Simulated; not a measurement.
# V_O in ZnO (P6_3mc), charge +1

How does the lattice of ZnO (P6_3mc) respond to V_O at charge +1, and which states lie at the filling edge? The model is a cell of 128 host atoms with 1 O taken out.

Calculated with an electronic-structure code; plane-wave PAW DFT, PBEsol and HSE06 form with 0.375 exact exchange; relaxation and single points of a defect supercell at fixed charge in a uniform background.

### 1. Starting point

The cell holds 127 atoms: 64 Zn and 63 O. Cell: a = 15.356 Å, b = 15.356 Å, c = 12.302 Å, α = 125.3°, β = 125.3°, γ = 94.3°. It derives from ZnO (space group P6_3mc). Nearest the centre at fractional (0.553, 0.387, 0.500): Zn86 at 1.98 Å, Zn8 at 1.98 Å, Zn116 at 1.98 Å, Zn20 at 1.99 Å, O15 at 3.22 Å, O93 at 3.22 Å, O78 at 3.22 Å, O126 at 3.22 Å. The cell carries charge +1.

Known beforehand: the electronic dielectric constant, (5.34, 5.34, 5.37), and the static one, (10.32, 10.32, 11.31), computed on the host (DFPT, PBEsol).

The cell's shortest repeat is 12.3 Å.

The total moment is held at 1 μB.

### 2. Relaxation, PBEsol

Each atom starts 0.05 Å or so off its site in a random direction: a symmetric start keeps its symmetry, and would miss off-centre moves and Jahn–Teller distortions. Forces are taken at one point at (¼, ¼, ¼). The cell holds 1 electron fewer than the neutral one, with a uniform background that keeps it neutral on the whole. The electron count is odd, so at least one spin is unpaired; this run locks the moment at 1 μB.

Contents of qp1_M1.relax/input.yaml:

```yaml
crystal:
  lattice:
    - [-4.87476053, 2.81444431, 5.22214903]
    - [4.87476053, -2.81444431, 5.22214903]
    - [1.62492018, 2.81444431, -5.22214903]
  atoms:
    - { symbol: Zn, position: [0.416622, 0.083289, 0.0] }
    - { symbol: Zn, position: [0.416622, 0.583289, 0.5] }
    - { symbol: Zn, position: [0.916622, 0.083289, 0.5] }
    - { symbol: Zn, position: [0.916622, 0.583289, 0.0] }
    - { symbol: Zn, position: [0.333289, 0.166622, 0.5] }
    - { symbol: Zn, position: [0.333289, 0.666622, 0.0] }
    - { symbol: Zn, position: [0.833289, 0.166622, 0.0] }
    - { symbol: Zn, position: [0.833289, 0.666622, 0.5] }
    - { symbol: O, position: [0.106866, 0.273533, 0.5] }
    - { symbol: O, position: [0.106866, 0.773533, 0.0] }
    - { symbol: O, position: [0.606866, 0.273533, 0.0] }
    - { symbol: O, position: [0.606866, 0.773533, 0.5] }
    - { symbol: O, position: [0.023533, 0.356866, 0.0] }
    - { symbol: O, position: [0.023533, 0.856866, 0.5] }
    - { symbol: O, position: [0.523533, 0.356866, 0.5] }
    - { symbol: O, position: [0.523533, 0.856866, 0.0] }
  supercell: [2, 2, 2]
  defects: [{ vacancy: 89 }]
total_charge: 1
basis:
  ecutwfc: 420
  xc_grid: 2
hamiltonian:
  xc: pbesol
  pseudopotentials: { kind: paw, paw: { folder: soft_1 }, xc_functional: pbe }
kpoints:
  mp_grid: { grid: [1, 1, 1], shift: [0.25, 0.25, 0.25] }
magnetization:
  spin_polarized: true
  initial_magnetization: 1
  spin_locking: { lock_magnetization: hard }
scf:
  occupations: { method: fixed }
  max_iter: 100
output:
  forces: true
  charged_corrections:
    epsilon: [5.34, 5.34, 5.37]
    static_epsilon: [10.32, 10.32, 11.31]
    defect_position: [0.553433, 0.386766, 0.5]
relax:
  f_tol: 0.02
  max_steps: 60
  random_displacement: { amplitude: 0.05, seed: 12 }
checkpoint:
  write: "../qp1_M1.relax.run"
  compress: false
  write_wavefunctions: true
  write_every: 100000
```

Started as:

```console
> dft run input.yaml --threads 32 --pin off --max-ram 84787MiB --backend cuda --events-out ev --progress --plain --runs-dir out --max-vram 78GiB
```

Numbers of over 12 decimals in the logs are rounded to 6 here.

The log of the run:

```text
[... repeated set-up lines and file paths are left out, and long positions are rounded to six places ...]
Engine: dft, aarch64-unknown-linux-gnu
Pseudopotentials: kind: paw
Pseudopotential: Zn, paw, valence charge 12, recommended cutoff 420 eV (normal), soft_1/Zn.paw
Pseudopotential: O, paw, valence charge 6, recommended cutoff 420 eV (normal), soft_1/O.paw
Functional definition: PBEsol
  exchange = pbesol_x
  correlation = pbesol_c
[...]
Crystal: 127 atoms, lattice volume = 1528.459 Å³
Basis set: ecut = 420 eV, 29931 PW (Γ), exchange–correlation on 216×216×180 points (8 copies of the dense FFT grid, shifted against one another)
Bands: 700, of which v1, the nominal top of the filled ones, is band 573 counted from 1 (572 counted from 0)
Symmetry: 1 space group operations
k-points: 1
Non-local potential: Zn, projectors of the file, l = 0: 2, l = 1: 2, l = 2: 3, l = 3: 1
Non-local potential: O, projectors of the file, l = 0: 2, l = 1: 2, l = 2: 1
PAW form: soft (Blöchl's): semilocal exchange-correlation on the pseudo side does not see the compensation charge
PAW frozen core: Zn, regenerated for the run's functional, and the local potential with it (the file was generated under x = pbe(κ = 0.804, μ = 0.219515), c = pbe(β = 0.066725))
PAW frozen core: O, regenerated for the run's functional, and the local potential with it (the file was generated under x = pbe(κ = 0.804, μ = 0.219515), c = pbe(β = 0.066725))
PAW one-centre angular grid: Zn, 590 points (default); XC on 64 Gauss nodes
PAW one-centre angular grid: O, 110 points (default); XC on 64 Gauss nodes
Initial density: superposition of atomic densities (chi_scale 0.1, normalization cell, long waves kept (reshape's long-wave potential 0.40 eV rms))
Starting moments: Σ|m| = 1 μB on 127 of 127 sites
Initial wavefunctions: pseudopotential atomic-orbital guess
[...]
Functional: x = pbesol(κ = 0.804, μ = 0.123457), c = pbesol(β = 0.046)
SCF iter   1: F=—  HF=-245371.783587 eV  |Δ(HF+E_count)|=         —  Δρ=5.69e-2 (↑5.58e-2 ↓5.69e-2)  dr2=1.05e2  dr2_m=3.48e-2  M=1.000 μB ∫|m|=1.055 μB  Hψ=5092
preconditioner: auto → Resta (q_TF=auto, 2.600 Å⁻¹)  ε∞=6.6  [insulator: Δε(μ)=0.077 eV  Ē_g=13.641 eV  n_scr=472 (ndim 8)  ℏωp=32.1 eV  f_vac=0.000  ε∞_Penn≈6.6]
spin=Collinear: Resta preconditioning applied to the charge; magnetization (m = ρ↑ − ρ↓) channel mixes plain (no charge-response kernel on spin).
SCF iter   2: F=—  HF=-245346.436874 eV  |Δ(HF+E_count)|=    2.53e1  Δρ=2.70e-2 (↑2.64e-2 ↓2.70e-2)  dr2=2.72e1  dr2_m=1.85e-2  M=1.000 μB ∫|m|=1.066 μB  Hψ=2557
[...]
SCF iter  11: F=-245339.700346 eV  HF=-245339.700348 eV  |Δ(HF+E_count)|=   6.39e-7  Δρ=8.63e-6 (↑8.63e-6 ↓8.53e-6)  dr2=3.28e-6  dr2_m=2.11e-9  M=1.000 μB ∫|m|=1.094 μB  Hψ=3572
SCF 1 converged in 11 iterations: F = -245339.700346 eV  dr2 = 3.28e-6
  greatest PAW one-centre occupation: 0.988 electrons in one spin orbital (limit 2), on the Zn atom at site 85 (counted from 0), in its partial waves of l = 2
relax step   1: F+E_penalty+E_count = -245339.70034580 eV  Δ(F+E_penalty+E_count) = +0.000e0 eV  max|allowed force component| = 1.142e0 eV/Å  Δτ_max = 0.0000 Å  (11 SCF iters, dr2 threshold 1.00e-5 eV, accepted)
[... the SCF cycles and remarks between the steps are left out from here to the last step ...]
relax step   2: F+E_penalty+E_count = -245340.85458755 eV  Δ(F+E_penalty+E_count) = -1.154e0 eV  max|allowed force component| = 7.436e-1 eV/Å  Δτ_max = 0.0380 Å  (6 SCF iters, dr2 threshold 8.15e-5 eV, accepted)
relax step   3: F+E_penalty+E_count = -245341.73241506 eV  Δ(F+E_penalty+E_count) = -8.778e-1 eV  max|allowed force component| = 6.593e-2 eV/Å  Δτ_max = 0.1108 Å  (7 SCF iters, dr2 threshold 3.46e-5 eV, accepted)
relax step   4: F+E_penalty+E_count = -245341.73683314 eV  Δ(F+E_penalty+E_count) = -4.418e-3 eV  max|allowed force component| = 2.948e-2 eV/Å  Δτ_max = 0.0284 Å  (8 SCF iters, accepted)
[...]
SCF iter   1: F=—  HF=-245341.733754 eV  |Δ(HF+E_count)|=         —  Δρ=3.06e-4 (↑3.05e-4 ↓3.06e-4)  dr2=4.29e-3  dr2_m=2.14e-5  M=1.000 μB ∫|m|=1.064 μB  Hψ=3173
[...]
SCF iter   2: F=—  HF=-245341.733056 eV  |Δ(HF+E_count)|=   6.98e-4  Δρ=2.19e-4 (↑2.19e-4 ↓2.18e-4)  dr2=2.18e-3  dr2_m=9.36e-6  M=1.000 μB ∫|m|=1.064 μB  Hψ=1529
SCF iter   3: F=—  HF=-245341.735336 eV  |Δ(HF+E_count)|=   2.28e-3  Δρ=4.44e-5 (↑4.39e-5 ↓4.44e-5)  dr2=7.23e-5  dr2_m=3.36e-8  M=1.000 μB ∫|m|=1.064 μB  Hψ=2180
SCF iter   4: F=—  HF=-245341.737554 eV  |Δ(HF+E_count)|=   2.22e-3  Δρ=1.11e-5 (↑1.01e-5 ↓1.11e-5)  dr2=5.06e-6  dr2_m=2.57e-8  M=1.000 μB ∫|m|=1.064 μB  Hψ=2303
SCF iter   5: F=—  HF=-245341.737556 eV  |Δ(HF+E_count)|=   1.89e-6  Δρ=6.68e-6 (↑6.65e-6 ↓6.68e-6)  dr2=2.21e-6  dr2_m=5.03e-9  M=1.000 μB ∫|m|=1.064 μB  Hψ=2304
SCF iter   6: F=—  HF=-245341.737555 eV  |Δ(HF+E_count)|=   3.26e-7  Δρ=1.85e-6 (↑1.67e-6 ↓1.85e-6)  dr2=2.75e-7  dr2_m=1.64e-9  M=1.000 μB ∫|m|=1.064 μB  Hψ=2303
SCF iter   7: F=-245341.737555 eV  HF=-245341.737555 eV  |Δ(HF+E_count)|=   3.58e-8  Δρ=1.04e-6 (↑9.14e-7 ↓1.04e-6)  dr2=8.61e-8  dr2_m=2.84e-10  M=1.000 μB ∫|m|=1.064 μB  Hψ=3573
SCF 5 converged in 7 iterations: F = -245341.737555 eV  dr2 = 8.61e-8
relax step   5: F+E_penalty+E_count = -245341.73755534 eV  Δ(F+E_penalty+E_count) = -7.222e-4 eV  max|allowed force component| = 5.695e-3 eV/Å  Δτ_max = 0.0165 Å  (7 SCF iters, accepted)
[...]
NSCF: frozen V_eff on 1 k-points
the band table was solved once a step of the walk had ended and its energy, with any forces and stress, was formed, with the checks that follow a solve (6163 applications of the Hamiltonian). They found nothing against the state; [...]
SCF converged after 7 iterations
Stability checked in part: among states of this total moment the steps that led to this state did not find it unstable. No probe was made; neither looks for a lower state of another moment (fixed_total_moment; see scf.lower_state_search)
Magnetization: 1.0000 μB (573.0000 up, 572.0000 down)
Absolute magnetization: 1.0762 μB (∫|ρ↑−ρ↓|, with the PAW one-centre terms)
Spin contamination: 0.0021 ħ² per cell (⟨S²⟩ above its minimum at these occupations)
Per-site moments (μB) at R_I (Å): [(0.000249423, 0.811622), (0.000340559, 0.811525), (0.000399697, 0.811184), [... 6 left out ...]
Free energy (F): -245341.737555 eV
Harris-Foulkes:  -245341.737555 eV  (|F-HF|=2.85e-8)
Internal energy: -245341.737555 eV  (E = F + TS)
E sigma→0 (E₀):  -245341.737555 eV
Fermi energy:    7.778601 (↑ 7.778601, ↓ 6.810879) eV
--- Per-component energies (eV) ---
  E_band       = 1738.231307
  E_kinetic    = 19939.044807
  E_local      = -142729.816667  (includes V_loc(G=0)·N_el)
  E_nonlocal   = 56178.129367
  E_hartree    = 53528.483302
  E_xc         = -9360.864520
  E_vxc        = -8913.609341  (∫ρ·V_xc dr)
  E_paw        = -129063.447720  (= ΣΔE_a)
  E_vpaw       = -29792.491630  (= ΣTr[D̂ρ^β])
  E_aug_tail   = 0.035225  (compensation charges beyond the density's cutoff)
  E_ewald      = -93886.555262
  E_core_change = 53.253912  (= ΣΔE_core)
  E_smearing   = -0.000000  (= −TS)
  E_closure    = -0.000000  (closes the sum)
  E_deformation_potential = 13.908034  (in the stress; not in F)
  Σ components = -245341.737555   (vs F -245341.737555, Δ=0.00e0)
--- Forces (eV/Å), atoms counted from 1 ---
  atom   1  Zn    -0.00010919    -0.00023911     0.00011357
  atom   2  Zn    -0.00040621     0.00043394     0.00100474
  [... 4 atoms left out ...]
  [... 121 more lines of this table ...]
  max |Σ_I F_I| component: 3.25e-5 eV/Å
--- Charged-cell corrections in eV (Makov–Payne, q = +1.000 e, ε = [10.320, 10.320, 11.310]) ---
  F (periodic)     = -245341.737555  (uncorrected; the corrections below are reported, never added to it)
  E_corr1          = +0.169206  (monopole, q²α_M/2ε̄L, of the cell on which ε is isotropic)
  F Makov-Payne    = -245341.568350  (F + E_corr1; no measured alignment; for a localised charge, not one spread in a band: unchecked)
  no potential alignment in this run, which stands beside a crystal: run the host's input off dft write-host-input, and read the two finished runs by dft place-levels (neither reads a slab, a wire or a sheet, whose cell leaves a vacuum)
--- Band table (eV) ---
  k-point 0 ↑: bands = ["-11.0211", "-10.9753", "-10.8699", "-10.8669", "-10.8099", "-10.7871", "-10.6947", "-10.6885", "-10.6378", [... rest cut ...]
  k-point 0 ↓: bands = ["-11.0034", "-10.9642", "-10.8526", "-10.8457", "-10.8022", "-10.7769", "-10.6812", "-10.6709", "-10.6181", [... rest cut ...]
--- Relaxed structure (5 steps of the walk, 5 accepted, 0 SCFs on fresh bases) ---
  F+E_penalty+E_count = -245341.73755534 eV   max|allowed force component| = 5.695e-3 eV/Å
  atoms:
    - { symbol: Zn, position: [0.207211, 0.039649, -0.002120] }
    - { symbol: Zn, position: [0.207050, 0.291798, 0.250254] }
    [... 4 atoms left out ...]
  [... 121 more lines of this table ...]
```

Run time: 12 s. Hardware: 1 × NVIDIA GB200 with 32 threads of Arm Neoverse V2, shared host; peak memory 3.6 GiB; 41 s of CPU time.

The steps of the relaxation:

| step | energy less that of the first step (eV) | largest force component (eV/Å) |
| --- | --- | --- |
| 1 | 0.0000 | 1.1420 |
| 2 | -1.1542 | 0.7436 |
| 3 | -2.0321 | 0.0659 |
| 4 | -2.0365 | 0.0295 |
| 5 | -2.0372 | 0.0057 |

The atoms that moved most (Å, from the sites as typed, ahead of the random displacement, the mean shift of all atoms taken out):

| atom | dx | dy | dz | length |
| --- | --- | --- | --- | --- |
| Zn20 | 0.000 | 0.000 | -0.144 | 0.144 |
| Zn86 | -0.114 | 0.066 | 0.040 | 0.138 |
| Zn8 | 0.002 | -0.124 | 0.040 | 0.130 |
| Zn116 | 0.108 | 0.060 | 0.040 | 0.130 |
| O27 | 0.002 | -0.001 | 0.025 | 0.025 |
| Zn3 | -0.016 | -0.008 | -0.012 | 0.022 |
| Zn82 | -0.001 | 0.018 | -0.012 | 0.022 |
| Zn2 | 0.014 | -0.007 | -0.012 | 0.020 |

The largest force component ends at 0.0057 eV/Å, within the tolerance of 0.02 eV/Å. The energy fell by 2.04 eV, counted from the randomly displaced start.

The atoms nearest to the centre after the run:

| atom | distance (Å) |
| --- | --- |
| Zn8 | 2.106 |
| Zn116 | 2.107 |
| Zn86 | 2.114 |
| Zn20 | 2.133 |
| O95 | 3.202 |
| O15 | 3.203 |
| O92 | 3.203 |
| O93 | 3.203 |
| O78 | 3.204 |
| O126 | 3.205 |
| Zn112 | 3.234 |
| O11 | 3.241 |
| O12 | 3.242 |
| O106 | 3.242 |
| O73 | 3.242 |
| O91 | 3.243 |

### 3. Single point

Defect states can disperse in a cell of this size, so the energy is taken again at a 2×2×2 shifted mesh, on the relaxed structure. This run also reports how far each state near the gap is spread, and the spin density at the nuclei.

The sampling is now a 2×2×2 shifted mesh.

Contents of qp1_M1.semi/input.yaml:

```yaml
crystal:
  checkpoint: "../qp1_M1.relax.run"
  host: checkpoint
total_charge: 1
basis:
  ecutwfc: 420
  xc_grid: 2
hamiltonian:
  xc: pbesol
  pseudopotentials: { kind: paw, paw: { folder: soft_1 }, xc_functional: pbe }
kpoints:
  mp_grid: { grid: [2, 2, 2], shift: [0.5, 0.5, 0.5] }
magnetization:
  spin_polarized: true
  initial_magnetization: 1
  spin_locking: { lock_magnetization: hard }
scf:
  occupations: { method: fixed }
  max_iter: 100
output:
  forces: true
  charged_corrections:
    epsilon: [5.34, 5.34, 5.37]
    static_epsilon: [10.32, 10.32, 11.31]
    defect_position: [0.553433, 0.386766, 0.5]
  eigenvalues: true
  eigenstates: { localisation: true }
  efg: {}
checkpoint:
  read: "../qp1_M1.relax.run"
  write: "../qp1_M1.semi.run"
  compress: false
  write_wavefunctions: false
  write_every: 100000
```

The log of the run:

```text
[...]
crystal.checkpoint: the structure is that of <dir>, a `relax` run, at its step 5: its result, under pbesol at a charge of 1 e; 127 atoms read, 0 with a starting moment; crystal.structure_sha256 for this input is
[...]
device memory: the entry about to start is reckoned to put 47.8 GiB on a device that reports 157.3 GiB free (of which the cap on the GPU budget leaves the run 78.0 GiB)
GPU FFT provider: cuFFT
GPU libraries: cuBLAS 13.8.1, cuFFT 12.4.0, cuSOLVER 12.3.2
GPU matrix products: emulated (plane waves: as basis.precision tells), large ones in fixed point in workspaces of 1.00 GiB
Crystal: 127 atoms, lattice volume = 1528.459 Å³
Basis set: ecut = 420 eV, 29931 PW (Γ), exchange–correlation on 216×216×180 points (8 copies of the dense FFT grid, shifted against one another)
Bands: 700, of which v1, the nominal top of the filled ones, is band 573 counted from 1 (572 counted from 0)
Symmetry: 1 space group operations
[...]
k-points: 4 of 8 (time reversal used)
[...]
Stability of the state it starts from, as read at its close in the collinear treatment: not read negative (Ritz values of 1 − χ₀K, real part plus size of imaginary part, from 1.0 to 1.5, by its mixing steps under no symmetry); [...]
Starting moments: Σ|m| = 1 μB on 127 of 127 sites; this step starts from the density that it was given
[...]
GPU buffer pool allocated for 1049760 grid points (all kernels)
GPU transforms: local potential and band sums: pruned to the plane-wave sphere, on 108×108×81
[...]
iter 1 solved again at ethr=8.29e-7 eV; its pass at ethr=3.10e-3 eV (dr2=9.50e-3 eV) is discarded
[...]
SCF iter   8: F=-245341.586587 eV  HF=-245341.586587 eV  |Δ(HF+E_count)|=   5.82e-8  Δρ=7.54e-7 (↑7.54e-7 ↓6.83e-7)  dr2=2.91e-8  dr2_m=1.13e-9  M=1.000 μB ∫|m|=1.040 μB  Hψ=36481
SCF 1 converged in 8 iterations: F = -245341.586587 eV  dr2 = 2.91e-8
[...]
SCF converged after 8 iterations
[...]
Magnetization: 1.0000 μB (573.0000 up, 572.0000 down)
Absolute magnetization: 1.0506 μB (∫|ρ↑−ρ↓|, with the PAW one-centre terms)
[...]
Per-site moments (μB) at R_I (Å): [(0.000400184, 0.811622), (0.000430107, 0.811525), (0.000440208, 0.811184), [... 6 left out ...]
Free energy (F): -245341.586587 eV
[...]
Internal energy: -245341.586587 eV  (E = F + TS)
E sigma→0 (E₀):  -245341.586587 eV
Fermi energy:    7.753068 (↑ 7.753068, ↓ 6.896024) eV
[...]
--- Forces (eV/Å), atoms counted from 1 ---
  atom   1  Zn    -0.00683506    -0.01236117    -0.00690006
  atom   2  Zn     0.01693399    -0.01407216    -0.00767142
  [... 4 atoms left out ...]
  [... 121 more lines of this table ...]
  max |Σ_I F_I| component: 3.73e-5 eV/Å
--- PAW observables at the nuclei: V_zz in 10²¹ V/m², potentials from the cell's mean, atoms counted from 1 ---
  [...]
F Makov-Payne    = n/a  (the rows are of the electrons' constant alone; dft place-levels tells what screens the charge)
[...]
--- Band table (eV; the first three rows and the last of 8) ---
[...]
```

Run time: 17 s. Hardware: 1 × NVIDIA GB200 with 32 threads; peak memory 4 GiB; 5 min of CPU time.

Under PBEsol at a 2×2×2 shifted mesh the largest force component on this structure is 0.08 eV/Å.

States next to the filling edge at the first k-point, on the run's own zero (eigenstates.tsv). The participation number counts the atoms that a state is spread over, of 127; bands count from 0.

| spin | band | energy (eV) | occupation | participation | largest share on | share |
| --- | --- | --- | --- | --- | --- | --- |
| down | 566 | 6.521 | 1.00 | 89.2 | O13 | 0.02 |
| down | 567 | 6.577 | 1.00 | 72.9 | O47 | 0.03 |
| down | 568 | 6.666 | 1.00 | 86.7 | O58 | 0.03 |
| down | 569 | 6.715 | 1.00 | 92.4 | O47 | 0.02 |
| down | 570 | 6.736 | 1.00 | 68.3 | O122 | 0.03 |
| down | 571 | 6.817 | 1.00 | 70.2 | O121 | 0.03 |
| down | 572 | 8.126 | 0.00 | 20.1 | Zn8 | 0.11 |
| down | 573 | 8.798 | 0.00 | 110.6 | Zn86 | 0.01 |
| down | 574 | 9.160 | 0.00 | 83.9 | Zn20 | 0.04 |
| down | 575 | 9.713 | 0.00 | 95.1 | Zn8 | 0.03 |
| down | 576 | 9.914 | 0.00 | 97.9 | O58 | 0.02 |
| up | 567 | 6.573 | 1.00 | 72.7 | O47 | 0.03 |
| up | 568 | 6.659 | 1.00 | 85.7 | O58 | 0.03 |
| up | 569 | 6.710 | 1.00 | 92.1 | O47 | 0.02 |
| up | 570 | 6.730 | 1.00 | 67.7 | O122 | 0.03 |
| up | 571 | 6.813 | 1.00 | 69.7 | O121 | 0.03 |
| up | 572 | 7.753 | 1.00 | 16.6 | Zn8 | 0.12 |
| up | 573 | 8.783 | 0.00 | 110.5 | Zn86 | 0.02 |
| up | 574 | 9.075 | 0.00 | 96.1 | Zn20 | 0.03 |
| up | 575 | 9.671 | 0.00 | 83.7 | Zn8 | 0.04 |
| up | 576 | 9.899 | 0.00 | 95.8 | O58 | 0.02 |
| up | 577 | 9.969 | 0.00 | 98.3 | Zn86 | 0.03 |

Under PBEsol at the first k-point of a 2×2×2 shifted mesh, the highest filled state is spin up, spread over 17 of 127 atoms, and the lowest empty one, 0.37 eV above it, is spin down, spread over 20 of 127 atoms.

The largest moments in the atoms' spheres: O93 0.02, O15 0.02, O92 0.02, O126 0.02, O78 0.02, O95 0.02 μB.

Contact couplings A = (2/3) μ0 ge μB gN μN ρs / (2S h), for each element's most abundant magnetic isotope:

| atom | isotope | distance from the centre (Å) | contact spin density (e/Å³) | A (MHz) |
| --- | --- | --- | --- | --- |
| Zn116 | 67Zn | 2.11 | 1.53 | 63.4 |
| Zn8 | 67Zn | 2.11 | 1.53 | 63.4 |
| Zn86 | 67Zn | 2.11 | 1.45 | 60.1 |
| Zn20 | 67Zn | 2.13 | 1.10 | 45.8 |
| O126 | 17O | 3.20 | 0.187 | -16.8 |
| O78 | 17O | 3.20 | 0.187 | -16.8 |
| O95 | 17O | 3.20 | 0.182 | -16.4 |
| O93 | 17O | 3.20 | 0.170 | -15.3 |
| O15 | 17O | 3.20 | 0.170 | -15.3 |
| O92 | 17O | 3.20 | 0.165 | -14.8 |

[end of part 1 of 2]

[Logs are printed without paths, hosts, clocks, repeated set-up lines and the standing remarks that a program may print on its own settings, such as how far it seeks lower states.]

[Hosts, paths, dates, database ids (printed as entryN), source tags and the programs' standing remarks are cut or masked in the printed files.]

[A defect's name tells the site on which it was built; relaxed atoms can leave that site.]

[For some hosts the program warned that the k-mesh of the response run may be too coarse for force constants and the static dielectric constant; such warnings are not shown here.]
